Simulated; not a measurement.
# LiMnP2O7: paramagnetic NMR shifts

Wanted: contact shifts and dipolar anisotropies of 7Li, 31P and 17O in paramagnetic LiMnP2O7 at 320 K.

Main program and level: unnamed code; DFT, PBEsol+U, plane-wave PAW, default files (PAW set soft_2), collinear spin, scalar-relativistic.

## (1) Starting point

The cell holds 22 atoms: 2 Mn, 4 P, 14 O and 2 Li. Its edges and angles: a = 4.977 Å, b = 6.764 Å, c = 8.179 Å, α = 92.6°, β = 93.6°, γ = 104.3°.

The cell is a computed entry of the Materials Project; it need not be the form that is stable at ambient conditions. The atoms were relaxed beforehand at this level of theory at fixed cell, with all moments parallel.

## (2) Saturated spin state

With all Mn moments parallel, the spin density at each nucleus is that of the fully magnetised paramagnet. A Hubbard U holds the open shell closer to the ion than the plain functional does, which changes how much spin reaches the ligands.

input.yaml

```yaml
crystal:
  lattice:
    - [4.9767936174, 0.0, 0.0]
    - [-1.672738184, 6.5535941016, 0.0]
    - [-0.5177561836, -0.5117962733, 8.1468966761]
  atoms:
    - { symbol: Mn, position: [0.0103187482, 0.0099372152, 0.9996233929], spin: 4.0 }
    - { symbol: Mn, position: [0.5073611112, 0.5001715759, 0.4994245023], spin: 4.0 }
    - { symbol: P, position: [0.4618906517, 0.8399471681, 0.2272232358] }
    - { symbol: P, position: [0.8701151756, 0.2483621651, 0.3034072216] }
    - { symbol: P, position: [0.1478049499, 0.7597707941, 0.6935475422] }
    - { symbol: P, position: [0.547721475, 0.161712921, 0.7675828618] }
    - { symbol: O, position: [0.5936806457, 0.7810857824, 0.0769467827] }
    - { symbol: O, position: [0.941896575, 0.236715426, 0.1231299958] }
    - { symbol: O, position: [0.2094791622, 0.9322821018, 0.1936916589] }
    - { symbol: O, position: [0.6811632509, 0.392669677, 0.3205984942] }
    - { symbol: O, position: [0.3761007549, 0.6763261532, 0.3502486947] }
    - { symbol: O, position: [0.6939202771, 0.0156755539, 0.3371921707] }
    - { symbol: O, position: [0.1140979701, 0.2705157863, 0.4290288949] }
    - { symbol: O, position: [0.9139262303, 0.7258227176, 0.5604978368] }
    - { symbol: O, position: [0.3327585381, 0.9831708944, 0.6494861962] }
    - { symbol: O, position: [0.6431127991, 0.3336257657, 0.6525652941] }
    - { symbol: O, position: [0.3372173966, 0.6101623925, 0.6891904341] }
    - { symbol: O, position: [0.7913940163, 0.0708473219, 0.8157703868] }
    - { symbol: O, position: [0.0705202205, 0.7773674765, 0.8718043904] }
    - { symbol: O, position: [0.3897793092, 0.2230923763, 0.9064561775] }
    - { symbol: Li, position: [0.0683750056, 0.966532449, 0.4344609644] }
    - { symbol: Li, position: [0.4462937367, 0.5348932861, 0.923267871] }
magnetization:
  spin_polarized: true
kpoints:
  mp_grid: { grid: [5, 4, 3] }
scf:
  lower_state_search: "off"
  occupations: { method: fermi_dirac, width: 0.02 }
hamiltonian:
  xc: pbesol
  hubbard: [{ species: Mn, l: d, u_eff: 3.9 }]
output:
  efg:
    contact_densities: true
    quadrupole_moments_barn: { Mn: 0.33, O: -0.02558, Li: -0.0401 }
  forces: false
  write_density: true
  write_potential: true
  elf: true
  volumetric_format: npy
```

Started as:

```console
$ dft run input.yaml --threads 4 --pin off --max-ram 16384MiB --backend cpu --events-out ev --progress --plain --runs-dir out
```

Numbers of over 12 decimals in the logs are rounded to 6 here.

The log of the run:

```text
[a pick of lines, long numbers rounded; other set-up, energy and force rows are left out]
Functional definition: PBEsol
Crystal: 22 atoms, lattice volume = 265.718 Å³
Basis set: ecut = 420 eV, 5205 PW (Γ)
Symmetry: 1 space group operations
Magnetic group: BNS 1.1 (UNI 1), of the structure as read, at distance tolerance 6.4e-5 Å
k-points: 31 of 60 (time reversal used)
Functional: x = pbesol(κ = 0.804, μ = 0.123457), c = pbesol(β = 0.046)
SCF iter   1: F=—  HF=-18988.113362 eV  |F-HF|=—  |Δ(HF+E_count)|=         —  Δρ=2.31e-1 (↑1.04e-1 ↓2.31e-1)  dr2=3.73e2  dr2_m=1.15e1  M=4.471 μB ∫|m|=4.690 μB  β_m=0.30  ethr=3.10e-3  ⟨swp⟩=7.1  Hψ=27252  notcnv=0  defer=128
preconditioner: auto → Kerker (q_TF=auto, 2.452 Å⁻¹)  [metal: Δε(μ)=0.002 eV  Ē_g=15.179 eV  σ=0.020 eV  W_gap=0.02  n_scr=60 (ndim 8)  ℏωp=25.0 eV  f_vac=0.063  D(μ)=21.78/eV (n_scr^D=252)]
SCF iter   2: F=—  HF=-18970.520798 eV  |F-HF|=—  |Δ(HF+E_count)|=    1.76e1  Δρ=6.79e-2 (↑6.76e-2 ↓6.79e-2)  dr2=3.25e1  dr2_m=8.33e-1  M=8.000 μB ∫|m|=8.459 μB  β_m=0.30  ethr=3.10e-3  ⟨swp⟩=5.0  Hψ=16859  notcnv=0  defer=1001
preconditioner: auto → Resta (q_TF=auto, 2.452 Å⁻¹)  ε∞=3.5  [insulator: Δε(μ)=0.584 eV  Ē_g=15.849 eV  σ=0.020 eV  W_gap=1.00  n_scr=60 (ndim 8)  ℏωp=25.0 eV  f_vac=0.058  D(μ)=0.00/eV (n_scr^D=0)  ε∞_Penn≈3.5]
SCF iter   3: F=—  HF=-18964.605674 eV  |F-HF|=—  |Δ(HF+E_count)|=    5.92e0  Δρ=4.05e-2 (↑3.36e-2 ↓4.05e-2)  dr2=8.71e0  dr2_m=5.27e-1  M=8.000 μB ∫|m|=8.585 μB  β_m=0.30  ethr=3.10e-3  ⟨swp⟩=3.6  Hψ=12270  notcnv=0  defer=1074
SCF iter   4: F=—  HF=-18963.582248 eV  |F-HF|=—  |Δ(HF+E_count)|=    1.02e0  Δρ=2.29e-2 (↑1.94e-2 ↓2.29e-2)  dr2=2.11e0  dr2_m=4.02e-1  M=8.000 μB ∫|m|=8.689 μB  β_m=0.42  ethr=3.10e-3  ⟨swp⟩=2.8  Hψ=11913  notcnv=0  defer=1130
SCF iter   5: F=—  HF=-18963.854077 eV  |F-HF|=—  |Δ(HF+E_count)|=   2.72e-1  Δρ=1.23e-2 (↑9.57e-3 ↓1.23e-2)  dr2=5.78e-1  dr2_m=8.80e-2  M=8.000 μB ∫|m|=8.673 μB  β_m=0.54  ethr=1.51e-3  ⟨swp⟩=2.6  Hψ=8048  notcnv=0  defer=1130
SCF iter   6: F=—  HF=-18964.058979 eV  |F-HF|=—  |Δ(HF+E_count)|=   2.05e-1  Δρ=2.16e-3 (↑2.16e-3 ↓1.94e-3)  dr2=4.61e-2  dr2_m=1.83e-3  M=8.000 μB ∫|m|=8.665 μB  β_m=0.62  ethr=4.13e-4  ⟨swp⟩=3.3  Hψ=9967  notcnv=0  defer=1130
SCF iter   7: F=—  HF=-18964.068544 eV  |F-HF|=—  |Δ(HF+E_count)|=   9.56e-3  Δρ=1.50e-3 (↑1.50e-3 ↓1.01e-3)  dr2=1.32e-2  dr2_m=1.08e-3  M=8.000 μB ∫|m|=8.641 μB  β_m=0.64  ethr=3.29e-5  ⟨swp⟩=3.6  Hψ=11137  notcnv=0  defer=1119
SCF iter   8: F=—  HF=-18964.073240 eV  |F-HF|=—  |Δ(HF+E_count)|=   4.70e-3  Δρ=5.56e-4 (↑3.81e-4 ↓5.56e-4)  dr2=2.51e-3  dr2_m=1.55e-4  M=8.000 μB ∫|m|=8.633 μB  β_m=0.82  ethr=9.44e-6  ⟨swp⟩=2.9  Hψ=8397  notcnv=0  defer=1119
SCF iter   9: F=—  HF=-18964.076116 eV  |F-HF|=—  |Δ(HF+E_count)|=   2.88e-3  Δρ=3.57e-4 (↑3.57e-4 ↓3.39e-4)  dr2=1.16e-3  dr2_m=8.45e-6  M=8.000 μB ∫|m|=8.625 μB  β_m=0.75  ethr=1.80e-6  ⟨swp⟩=2.9  Hψ=9692  notcnv=0  defer=1119
SCF iter  10: F=—  HF=-18964.076401 eV  |F-HF|=—  |Δ(HF+E_count)|=   2.85e-4  Δρ=9.94e-5 (↑9.94e-5 ↓6.08e-5)  dr2=5.43e-5  dr2_m=2.41e-6  M=8.000 μB ∫|m|=8.620 μB  β_m=0.82  ethr=8.30e-7  ⟨swp⟩=2.4  Hψ=8904  notcnv=0  defer=1119
SCF iter  11: F=—  HF=-18964.076410 eV  |F-HF|=—  |Δ(HF+E_count)|=   9.09e-6  Δρ=6.09e-5 (↑6.09e-5 ↓4.40e-5)  dr2=2.46e-5  dr2_m=6.28e-7  M=8.000 μB ∫|m|=8.619 μB  β_m=0.79  ethr=3.88e-8  ⟨swp⟩=2.9  Hψ=9323  notcnv=0  defer=1119
SCF iter  12: F=—  HF=-18964.076415 eV  |F-HF|=—  |Δ(HF+E_count)|=   5.11e-6  Δρ=3.42e-5 (↑3.42e-5 ↓2.62e-5)  dr2=8.22e-6  dr2_m=1.73e-7  M=8.000 μB ∫|m|=8.619 μB  β_m=0.68  ethr=1.76e-8  ⟨swp⟩=2.1  Hψ=9125  notcnv=0  defer=1119
SCF iter  13: F=—  HF=-18964.076416 eV  |F-HF|=—  |Δ(HF+E_count)|=   1.37e-6  Δρ=1.44e-5 (↑1.44e-5 ↓1.12e-5)  dr2=1.62e-6  dr2_m=1.35e-8  M=8.000 μB ∫|m|=8.619 μB  β_m=0.67  ethr=5.87e-9  ⟨swp⟩=2.0  Hψ=9123  notcnv=0  defer=1119
SCF iter  14: F=—  HF=-18964.076418 eV  |F-HF|=—  |Δ(HF+E_count)|=   1.01e-6  Δρ=5.09e-6 (↑5.09e-6 ↓3.12e-6)  dr2=2.06e-7  dr2_m=5.51e-9  M=8.000 μB ∫|m|=8.619 μB  β_m=0.83  ethr=1.16e-9  ⟨swp⟩=2.1  Hψ=7630  notcnv=0  defer=1119
SCF iter  15: F=-18964.076418 eV  HF=-18964.076418 eV  |F-HF|=2.67e-8  |Δ(HF+E_count)|=   2.22e-7  Δρ=3.58e-6 (↑3.58e-6 ↓1.83e-6)  dr2=7.02e-8  dr2_m=2.67e-9  M=8.000 μB ∫|m|=8.619 μB  ethr=7.14e-11  ⟨swp⟩=15.6  Hψ=30364  notcnv=0
SCF 1 converged in 15 iterations: F = -18964.076418 eV  dr2 = 7.02e-8
SCF converged after 15 iterations
Magnetization: 8.0000 μB (74.0000 up, 66.0000 down)
Absolute magnetization: 8.6358 μB (∫|ρ↑−ρ↓|, with the PAW one-centre terms)
Per-site moments (μB) at R_I (Å): [(3.363515, 0.788266), (3.393858, 0.792448), (0.00343063, 0.623782), (0.00509445, 0.624339), (0.00426218, 0.622427), (0.00403394, 0.627286), (0.022790, 0.623782), (-0.024108, 0.636146), (-0.021166, 0.639458), (-0.023439, 0.627643), (-0.014957, 0.631066), (0.00317086, 0.671337), (0.028303, 0.624339), (0.025100, 0.622427), (0.00124299, 0.672911), (-0.016597, 0.631590), (-0.022995, 0.637265), (-0.020317, 0.630147), (-0.020089, 0.634497), (0.030511, 0.627286), (0.000544167, 0.818432), (0.000545897, 0.823115)]
Free energy (F): -18964.076418 eV
Fermi energy:    4.320830 eV
--- PAW observables at the nuclei: V_zz in 10²¹ V/m², potentials from the cell's mean, atoms counted from 1 ---
[...]
atom   4  P  V_zz =    +6.583657   η = 0.2254   by run symmetry: allowed
            electrostatic potential = -1488.115476 V   contact ρ = 15950.113213 e/Å³   contact ρ_s (e/Å³): all electrons +0.361966, valence +0.354784
  atom   5  P  V_zz =    +5.855824   η = 0.3827   by run symmetry: allowed
            electrostatic potential = -1487.948956 V   contact ρ = 15950.205308 e/Å³   contact ρ_s (e/Å³): all electrons +0.304804, valence +0.298759
  atom   6  P  V_zz =    +5.284283   η = 0.2549   by run symmetry: allowed
            electrostatic potential = -1487.999707 V   contact ρ = 15949.774886 e/Å³   contact ρ_s (e/Å³): all electrons +0.270553, valence +0.265339
  atom   7  O  V_zz =    +8.284909   η = 0.5010   by run symmetry: allowed   C_q = -5.1244 MHz
            electrostatic potential = -619.545832 V   contact ρ = 2143.176235 e/Å³   contact ρ_s (e/Å³): all electrons +0.392526, valence +0.428844
  atom   8  O  V_zz =   +10.091153   η = 0.5745   by run symmetry: allowed   C_q = -6.2416 MHz
            electrostatic potential = -619.179382 V   contact ρ = 2143.003982 e/Å³   contact ρ_s (e/Å³): all electrons -0.011989, valence -0.062066
  atom   9  O  V_zz =   +10.209943   η = 0.4765   by run symmetry: allowed   C_q = -6.3151 MHz
            electrostatic potential = -618.917843 V   contact ρ = 2142.247969 e/Å³   contact ρ_s (e/Å³): all electrons -0.051030, valence -0.092691
  atom  10  O  V_zz =   +10.303833   η = 0.3307   by run symmetry: allowed   C_q = -6.3731 MHz
            electrostatic potential = -619.288784 V   contact ρ = 2142.890016 e/Å³   contact ρ_s (e/Å³): all electrons +0.042621, valence -0.008305
  atom  11  O  V_zz =   +10.779728   η = 0.2284   by run symmetry: allowed   C_q = -6.6675 MHz
            electrostatic potential = -619.177430 V   contact ρ = 2142.320106 e/Å³   contact ρ_s (e/Å³): all electrons +0.008349, valence -0.022378
  atom  12  O  V_zz =   +12.490929   η = 0.4013   by run symmetry: allowed   C_q = -7.7259 MHz
            electrostatic potential = -618.092684 V   contact ρ = 2141.718512 e/Å³   contact ρ_s (e/Å³): all electrons +0.114532, valence +0.117184
  atom  13  O  V_zz =    +8.950565   η = 0.3545   by run symmetry: allowed   C_q = -5.5361 MHz
            electrostatic potential = -619.751933 V   contact ρ = 2142.857886 e/Å³   contact ρ_s (e/Å³): all electrons +0.640213, valence +0.678629
  atom  14  O  V_zz =    +8.865347   η = 0.3624   by run symmetry: allowed   C_q = -5.4834 MHz
            electrostatic potential = -619.652082 V   contact ρ = 2142.874961 e/Å³   contact ρ_s (e/Å³): all electrons +0.623607, valence +0.655490
  atom  15  O  V_zz =   +12.325028   η = 0.6149   by run symmetry: allowed   C_q = -7.6233 MHz
            electrostatic potential = -618.030763 V   contact ρ = 2141.677574 e/Å³   contact ρ_s (e/Å³): all electrons +0.106861, valence +0.105760
  atom  16  O  V_zz =   +10.785007   η = 0.2890   by run symmetry: allowed   C_q = -6.6708 MHz
            electrostatic potential = -619.180135 V   contact ρ = 2142.419245 e/Å³   contact ρ_s (e/Å³): all electrons +0.007706, valence -0.026539
  atom  17  O  V_zz =    +9.564870   η = 0.5606   by run symmetry: allowed   C_q = -5.9161 MHz
            electrostatic potential = -618.953933 V   contact ρ = 2142.548937 e/Å³   contact ρ_s (e/Å³): all electrons +0.001205, valence -0.046634
  atom  18  O  V_zz =   +10.910188   η = 0.1914   by run symmetry: allowed   C_q = -6.7482 MHz
            electrostatic potential = -619.232451 V   contact ρ = 2142.328256 e/Å³   contact ρ_s (e/Å³): all electrons -0.028873, valence -0.069614
  atom  19  O  V_zz =    +9.748809   η = 0.5060   by run symmetry: allowed   C_q = -6.0298 MHz
            electrostatic potential = -619.007978 V   contact ρ = 2142.865277 e/Å³   contact ρ_s (e/Å³): all electrons -0.001029, valence -0.042883
  atom  20  O  V_zz =    +8.264438   η = 0.5616   by run symmetry: allowed   C_q = -5.1117 MHz
            electrostatic potential = -619.579834 V   contact ρ = 2143.155303 e/Å³   contact ρ_s (e/Å³): all electrons +0.516211, valence +0.564700
  atom  21  Li V_zz =    -0.182608   η = 0.6031   by run symmetry: allowed   C_q = +0.1771 MHz
            electrostatic potential = -167.479400 V   contact ρ = 92.939810 e/Å³   contact ρ_s (e/Å³): all electrons +0.003997, valence +0.003982
  atom  22  Li V_zz =    +0.277693   η = 0.7125   by run symmetry: allowed   C_q = -0.2693 MHz
            electrostatic potential = -167.032935 V   contact ρ = 92.856441 e/Å³   contact ρ_s (e/Å³): all electrons +0.003915, valence +0.003812
--- Band table (eV; the first three rows and the last of 62) ---
  k-point 0 ↑: bands = ["-77.3301", "-77.2224", "-46.2633", "-46.2191", "-46.1875", "-46.1173", "-45.9273", "-45.7724", "-38.9598", "-38.6221", "-17.4626", "-17.3026", "-16.0531", "-15.9701", "-14.9249", "-14.7194", "-14.4193", "-14.0596", "-14.0334", "-14.0264", "-13.9688", "-13.9359", "-13.8767", "-13.8423", "-5.9656", "-5.8201", "-4.4733", "-3.3752", "-3.2070", "-2.7721", "-2.6183", "-2.4635", "-2.0257", "-2.0126" [...]
  k-point 1 ↑: bands = ["-77.3301", "-77.2224", "-46.2633", "-46.2191", "-46.1875", "-46.1173", "-45.9273", "-45.7724", "-38.9598", "-38.6221", "-17.4372", "-17.3315", "-16.0405", "-15.9838", "-14.9071", "-14.7760", "-14.2978", "-14.1115", "-14.0309", "-14.0113", "-13.9969", "-13.9456", "-13.8728", "-13.8540", "-5.9626", "-5.8259", "-4.2707", "-3.7614", "-3.1789", "-2.9045", "-2.4364", "-2.2457", "-2.1408", "-1.9257" [...]
  k-point 2 ↑: bands = ["-77.3301", "-77.2224", "-46.2633", "-46.2191", "-46.1875", "-46.1173", "-45.9273", "-45.7724", "-38.9598", "-38.6221", "-17.4406", "-17.2956", "-16.1326", "-15.9918", "-14.8851", "-14.7018", "-14.3480", "-14.0691", "-14.0514", "-14.0323", "-13.9688", "-13.9407", "-13.8779", "-13.8444", "-5.9760", "-5.9548", "-4.2806", "-3.5705", "-3.1273", "-2.9527", "-2.5500", "-2.3044", "-2.1055", "-2.0249" [...]
  k-point 30 ↓: bands = ["-73.0341", "-72.8976", "-42.3106", "-42.2164", "-42.1878", "-42.0496", "-41.2725", "-41.0880", "-38.9587", "-38.6211", "-17.3584", "-17.2615", "-16.0801", "-16.0300", "-14.8219", "-14.7168", "-14.2759", "-14.1988", "-14.0980", "-14.0178", "-13.9753", "-13.9415", "-13.8379", "-13.8204", "-5.8583", "-5.8114", "-3.6236", "-3.4977", "-2.9334", "-2.8208", "-2.1066", "-1.9319", "-1.8451", "-1.6081 [...]
Occupation matrices written to <dir>
```

The job ended after 54 s (4 threads of Intel Xeon Platinum 8375C at 2.90GHz (Ice Lake), shared host; peak memory 1.8 GiB).

The cell holds 8.00 μB on 2 Mn, so S = 2.00. The contact field is B = (2μ₀/3) μB ρ_s, 7.769 T for 1 e/Å³, and A_iso = γB/(2πS) sums over all ions. The valence part leaves out the polarisation of the shells that the files keep in the core (H has none; for Li and Na most or all inner electrons count as valence):

| site | atom | atoms in cell | links to Mn | field (T) | valence part (T) | A_iso (MHz) |
| --- | --- | --- | --- | --- | --- | --- |
| Li(1) | 21 | 1 | 3 Mn through links of 120 to 125° (3) | 0.0311 | 0.0309 | 0.257 |
| Li(2) | 22 | 1 | 3 Mn through links of 115 to 122° (3) | 0.0304 | 0.0296 | 0.252 |
| P(1) | 3 | 1 | 3 Mn through links of 119° (1) and 137 to 145° (2) | 1.82 | 1.78 | 15.7 |
| P(2) | 4 | 1 | 3 Mn through links of 128 to 136° (3) | 2.81 | 2.76 | 24.3 |
| P(3) | 5 | 1 | 3 Mn through links of 130 to 137° (3) | 2.37 | 2.32 | 20.4 |
| P(4) | 6 | 1 | 3 Mn through links of 123° (1) and 143° (2) | 2.10 | 2.06 | 18.1 |
| O(1) | 7 | 1 | bonded to 1 Mn at 2.40 Å | 3.05 | 3.33 | -8.80 |
| O(2) | 8 | 1 | bonded to 1 Mn at 1.91 Å | -0.0931 | -0.482 | 0.269 |
| O(3) | 9 | 1 | bonded to 1 Mn at 1.98 Å | -0.396 | -0.720 | 1.14 |
| O(4) | 10 | 1 | bonded to 1 Mn at 1.95 Å | 0.331 | -0.0645 | -0.956 |
| O(5) | 11 | 1 | bonded to 1 Mn at 1.94 Å | 0.0649 | -0.174 | -0.187 |
| O(6) | 12 | 1 | no Mn within 3.2 Å | 0.890 | 0.910 | -2.57 |
| O(7) | 13 | 1 | bonded to 1 Mn at 2.20 Å | 4.97 | 5.27 | -14.4 |
| O(8) | 14 | 1 | bonded to 1 Mn at 2.22 Å | 4.85 | 5.09 | -14.0 |
| O(9) | 15 | 1 | no Mn within 3.2 Å | 0.830 | 0.822 | -2.40 |
| O(10) | 16 | 1 | bonded to 1 Mn at 1.92 Å | 0.0599 | -0.206 | -0.173 |
| O(11) | 17 | 1 | bonded to 1 Mn at 2.01 Å | 0.00936 | -0.362 | -0.0270 |
| O(12) | 18 | 1 | bonded to 1 Mn at 1.92 Å | -0.224 | -0.541 | 0.648 |
| O(13) | 19 | 1 | bonded to 1 Mn at 1.94 Å | -0.00800 | -0.333 | 0.0231 |
| O(14) | 20 | 1 | bonded to 1 Mn at 2.27 Å | 4.01 | 4.39 | -11.6 |

Spin density in the ac plane at fractional y = 0.983, with atoms of Mn and O and Li within 0.2 Å of it.

Ten even steps from '0' (0.0 e/Å³) to '9' (5.3 e/Å³), each cell a mean:
```
62000000000014
10000000000001
00000000000000
00000000000000
00000000000000
00000000000000
00000000000000
00000000000000
00000000000000
00000000000000
00000000000000
00000000000000
00000000000000
00000000000000
00000000000000
00000000000000
00000000000000
00000000000000
00000000000000
00000000000000
00000000000000
31000000000002
94000000000017
```
Columns run along a (5.0 Å), rows up along c (8.2 Å). Atoms in or near the plane, at fractional coordinates: Mn at (0.01, 0.00), O at (0.33, 0.65), Li at (0.07, 0.43).

(Continued in part 2 of 2.)

[Logs are printed without paths, hosts, clocks, repeated set-up lines and the standing remarks that a program may print on its own settings, such as how far it seeks lower states.]

[Hosts, paths, dates, database ids (printed as entryN), source tags and the programs' standing remarks are cut or masked in the printed files.]
